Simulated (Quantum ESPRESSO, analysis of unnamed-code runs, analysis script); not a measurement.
Entries from a set of simulations; values are calculated unless marked as measured.

**Where V_O puts its levels in Li2O (Fm-3m) (Quantum ESPRESSO)**

The cell holds 80 atoms: 54 Li and 26 O. Cell: a = 9.583 Å, b = 9.583 Å, c = 9.583 Å, α = 60.0°, β = 60.0°, γ = 60.0°. It derives from Li2O (space group Fm-3m). Nearest the centre at fractional (0.667, 0.333, 0.667): Li40 at 2.25 Å, Li62 at 2.25 Å, Li34 at 2.25 Å, Li68 at 2.25 Å, Li44 at 2.25 Å, Li31 at 2.26 Å, Li58 at 2.27 Å, Li71 at 2.27 Å. The cell carries charge +2.

```
method                                                                                                     : Quantum ESPRESSO plane-wave DFT, PBEsol, GBRV 1.5 PBEsol potentials; relaxation of all atoms of a defect supercell at fixed charge in a uniform background (and 2 further levels or steps)
program                                                                                                    : Quantum ESPRESSO 7.5 and analysis script
settings of one run                                                                                        : k points one point (1/4, 1/4, 1/4), cutoff 544.228 eV, 162 bands, potential files Li: li_pbesol_v1.4.uspp.F.UPF, O: o_pbesol_v1.2.uspp.F.UPF, valence Li: 3.0, O: 6.0 e, potential kinds Li: us, O: us, strain -0.014 linear, eps taken at zero strain, pp set GBRV 1.5 PBEsol, ecut scale 0.9, cell from relaxed with Quantum ESPRESSO at this level in an earlier run
cost                                                                                                       : 3 runs, 6.5 min in all on 4 MPI ranks of Arm Neoverse V1, shared host (the runs of this entry)
notes                                                                                                      : The cell carries charge +2 in a uniform background. Keep in mind: one k-point off the zone centre stands for the whole zone; PBEsol makes the gap too small and tends to spread out bound carriers.
gap of the host                                                                                            : 4.97 eV
level (plus 2/plus 1)                                                                                      : 1.14 eV above the valence top
level (plus 1/0)                                                                                           : 2.52 eV above the valence top
formation energy at charge plus 2, Fermi level at the valence top, the exchanged atoms from their elements : 3.07 eV
formation energy at charge plus 1, Fermi level at the valence top, the exchanged atoms from their elements : 4.21 eV
formation energy at charge 0, Fermi level at the valence top, the exchanged atoms from their elements      : 6.73 eV
```

With Quantum ESPRESSO, V_O has (+2/+1) at 1.14 and (+1/0) at 2.52 eV above the valence top, in a gap of 4.97 eV (charges 0 to +2 were run). The largest correction, 0.910 eV at charge +2, is 1.312 eV from the point charge and -0.402 eV from the shift.

[Logs are printed without paths, hosts, clocks, repeated set-up lines and the standing remarks that a program may print on its own settings, such as how far it seeks lower states.]

[Hosts, paths, dates, database ids (printed as entryN), source tags and the programs' standing remarks are cut or masked in the printed files.]
